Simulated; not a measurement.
# Band gap of PbS (Galena) from density functionals to GW, part 2 of 2

Aim: the gap of PbS (Galena) at several levels of theory on one structure, with the time that each takes.

Density functionals, hybrids and G0W0, plane waves, PAW. Known limits of the many-body steps: not at the basis limit; model gap, bands may invert with spin-orbit coupling; mesh may overstate the screening; no spin-orbit coupling; coarse k mesh.

So far. Step 4 (r2SCAN on the 6×6×6 mesh): The gap stands +0.25 eV against PBE. Step 5 (HSE06 on the 4×4×4 mesh): The gap stands +0.44 eV against PBE.

The database entry behind the starting cell differs from later determinations by our own check (about 0.1 % short), so it need not match the best structure at ambient conditions.

In doubt: masses and optical values from hybrid runs of this build are listed as unsure (step 7), which bears on the screening that GW takes from such a start.

## Step 6: G0W0@PBE, 4×4×4 mesh, 335 empty bands, screening to 200 eV, PAW set soft_1 files

G0W0 replaces the xc potential by the self-energy, built once from these orbitals. Only a window of levels is corrected, while the sums run over the empty bands that the input names. This step takes PAW set soft_1 files.

This step: G0W0 on PBE, plane waves, PAW; PAW set soft_1.

Input file input.yaml:

```yaml
crystal:
  lattice:
    - [0.0, 2.96575, 2.96575]
    - [2.96575, 0.0, 2.96575]
    - [2.96575, 2.96575, 0.0]
  atoms:
    - { symbol: Pb, position: [0.0, 0.0, 0.0] }
    - { symbol: S, position: [0.5, 0.5, 0.5] }
kpoints:
  mp_grid: { grid: [4, 4, 4] }
hamiltonian:
  xc: pbe
  pseudopotentials: { kind: paw, paw: { folder: soft_1 } }
scf:
  occupations: { method: fixed }
gw:
  n_empty_bands: 335
  ecut_chi: 200.0
  qp_bands: [v2, c2]
  qp_kpoints: band_edges
  screening: { model: contour_deformation }
```

Command:

```
$ dft run input.yaml --threads 24 --pin off --max-ram 82944MiB --backend cuda --events-out ev --progress --plain --runs-dir out --devices 1 --max-vram 78GiB
```

Numbers of over 12 decimals in the logs are rounded to 6 here.

Output:

```text
GPUs: using 1 of 1 available (devices: 1).
[...]
GPU FFT provider: cuFFT
GPU libraries: cuBLAS 13.8.1, cuFFT 12.4.0, cuSOLVER 12.3.2
[...]
Crystal: 2 atoms, lattice volume = 52.172 Å³
Basis set: ecut = 420 eV, 965 PW (Γ)
Bands: 14, of which v1, the nominal top of the filled ones, is band 10 counted from 1 (9 counted from 0)
Symmetry: 48 space group operations
[...]
k-points: 8 of 64
[...]
5    11     10.0004    -9.1412    -3.6974   -12.6736  0.7278     9.8368     9.8355  root
     5    12     11.0030    -8.8117    -3.9644   -12.7183  0.7262    10.9455    10.9452  root
     7     9      4.1387   -16.1797     3.3626   -12.3833  0.6319     3.6758     3.7048  root
     7    10      7.5375   -17.8920     1.6596   -15.7713  0.6965     7.0386     7.0764  root
     7    11     10.7584    -8.5506    -4.0226   -12.4890  0.7271    10.6748    10.6741  root
     7    12     13.2268    -8.2359    -4.8592   -12.9973  0.6905    13.1299    13.1291  root
[key lines of the parts left out:]
SCF converged after 7 iterations
Free energy (F): -12811.962961 eV
Fermi energy:    8.565214 eV
```

It took 3.9 s on 1 × NVIDIA GB200 (shared by 2 runs) with 24 threads of Arm Neoverse V2, shared host; peak memory 1.3 GiB.

This step gave:

```
bands summed                                 : 345
RPA ε∞ on this mesh (eigenvalues)            : 69.91, 69.91, 69.91
plane waves in the screening matrix          : 331
G0W0 gap on the mesh                         : 0.6054 eV
k of the valence top                         : 0, 0, -0.5
k of the conduction bottom                   : 0, 0, -0.5
starting gap on the mesh                     : 0.3651 eV
least direct G0W0 gap on the computed points : 0.6054 eV
```

The gap on the mesh goes from 0.37 eV to 0.61 eV, a correction of +0.24 eV. Between the two edge states, bare exchange in place of the xc potential would open the gap by 4.63 eV, and correlation takes back 4.39 eV.

## Step 7: G0W0@HSE06, 4×4×4 mesh, 155 empty bands, screening to 120 eV, PAW set soft_1 files

One-shot GW remembers its start. Another functional's orbitals and levels show by how much. Bands and cutoff are not those of the step before, so part of the change comes from them.

This step: G0W0 on HSE06, plane waves, PAW; PAW set soft_1.

input.yaml: that of step 6 with these lines changed.

```diff
@@ -11,3 +11,3 @@
 hamiltonian:
-  xc: pbe
+  xc: hse06
   pseudopotentials: { kind: paw, paw: { folder: soft_1 } }
@@ -16,4 +16,4 @@
 gw:
-  n_empty_bands: 335
-  ecut_chi: 200.0
+  n_empty_bands: 155
+  ecut_chi: 120
   qp_bands: [v2, c2]
```

Output:

```text
GPUs: using 1 of 1 available (devices: 1).
[...]
Crystal: 2 atoms, lattice volume = 52.172 Å³
Basis set: ecut = 420 eV, 965 PW (Γ)
Bands: 14, of which v1, the nominal top of the filled ones, is band 10 counted from 1 (9 counted from 0)
Symmetry: 48 space group operations
[...]
k-points: 8 of 64
[...]
5    11     10.2065    -8.7222    -3.5417   -12.1672  0.7717    10.1102    10.1098  root
     5    12     11.2761    -8.5798    -3.7330   -12.2724  0.7711    11.2358    11.2357  root
     7     9      3.2739   -16.2137     3.0577   -13.2786  0.6810     3.3957     3.3964  root
     7    10      7.0604   -17.9093     1.6636   -16.2367  0.7419     7.0514     7.0514  root
     7    11     11.0405    -8.3380    -3.8010   -12.0628  0.7724    10.9646    10.9643  root
     7    12     13.6873    -7.8487    -4.4819   -12.1458  0.7364    13.5040    13.5025  root
[key lines of the parts left out:]
Free energy (F): -12815.949693 eV
Fermi energy:    8.284793 eV
```

Run time: 7.3 s. Hardware: 1 × NVIDIA GB200 (shared by 2 runs) with 24 threads; peak memory 1.3 GiB; 21 s of CPU time.

This step gave:

```yaml
bands_summed: 165
rpa_eps_infinity_on_this_mesh_eigenvalues: 19.10, 19.10, 19.10
plane_waves_in_the_screening_matrix: 169
g0w0_gap_on_the_mesh: 0.7208 eV
k_of_the_valence_top: 0, 0, -0.5
k_of_the_conduction_bottom: 0, 0, -0.5
starting_gap_on_the_mesh: 0.8031 eV
least_direct_g0w0_gap_on_the_computed_points: 0.7208 eV
```

Against the run with 4×4×4 mesh, 335 empty bands, screening to 200 eV, PAW set soft_1 files on PBE, the gap moves by +0.12 eV, while the start moved by +0.44 eV.

## Step 8: Gap and cost by level

Times are wall times on 1 × NVIDIA GB200 (shared by 2 runs) with 24 threads of Arm Neoverse V2, shared host, good to a factor of about two. G0W0 rows are gaps on the mesh, lowered by the amount that the mesh misses the start's edges, a rough step that assumes the same correction there, and left as they are where G0W0 moved an edge. Each GW time includes its own self-consistent start, and the row with a band path holds that path's cost.

```tsv
level	mesh	empty bands, cutoff	gap (eV)	least direct gap (eV)	time
PBE	6×6×6	-	0.37	0.37	2.4 s
PBE+SOC	6×6×6	-	0.07	0.07	3.4 s
r2SCAN	6×6×6	-	0.62	0.62	2 s
HSE06	4×4×4	-	0.80	0.80	4.2 s
G0W0@PBE	4×4×4	335, 200 eV	0.61	-	3.9 s
G0W0@HSE06	4×4×4	155, 120 eV	0.72	-	7.3 s
```

## Step 9: Outcome

* PBE: 0.37 eV
* PBE+SOC: 0.07 eV
* r2SCAN: 0.62 eV
* HSE06: 0.80 eV
* G0W0@PBE: 0.61 eV (345 bands)
* G0W0@HSE06: 0.72 eV (165 bands)
* how G0W0 is read: gap on the mesh, lowered by the amount that the mesh misses the start's edges, a rough step that assumes the same correction there
* known limits: not at the basis limit; model gap, bands may invert with spin-orbit coupling; mesh may overstate the screening; no spin-orbit coupling; coarse k mesh

**Reading.** The lowest rung within 0.25 eV of G0W0@PBE is PBE (0.37 eV). Of the functionals, r2SCAN lies nearest G0W0@PBE (+0.02 eV). The G0W0 values span 0.12 eV over their starting points, which themselves span 0.44 eV; the highest and lowest are at different counts of bands, so the spread is not like for like. Spin-orbit coupling changes the PBE gap by −0.29 eV; only rows marked SOC hold it. The G0W0 rows differ in bands and cutoff, so their differences hold a basis part of either sign. Bands and cutoff are finite, so the gap is not at the basis limit. The miss can reach some tenths of an eV and take either sign; the mesh is an error of its own. The 4×4×4 mesh is coarse for this cell (its supercell is 17 Å along the shortest edge). The RPA ε∞ on it, from the PBE start, is 69.91; such meshes misread the long-range screening, most where the gap is narrow. Where an edge is built on 6p states of lead, bismuth or thallium, scalar-relativistic gaps usually stand too wide, by a few tenths to over one eV. With atoms this heavy and so narrow a gap, spin-orbit coupling can invert the bands. These scalar-relativistic gaps are then model values, not to be set against experiment, and a spin-orbit change taken from DFT can't simply be added. For the PBE start: The RPA ε∞ on this mesh reaches over 25; with a narrow direct gap a coarse mesh can overstate it, and the correction is then too small.

[Paths, hosts, dates, memory and timing lines, banners, echoed tables and standing remarks are left out of the program output.]

[Logs are printed without paths, hosts, clocks, repeated set-up lines and the standing remarks that a program may print on its own settings, such as how far it seeks lower states.]

[Runs of the session that timed out or met a known fault of the program may be left out.]

[Cells called generated may have been cut or substituted from an entry of the Crystallography Open Database or the Materials Project.]

[Hosts, paths, dates, database ids (printed as entryN), source tags and the programs' standing remarks are cut or masked in the printed files.]
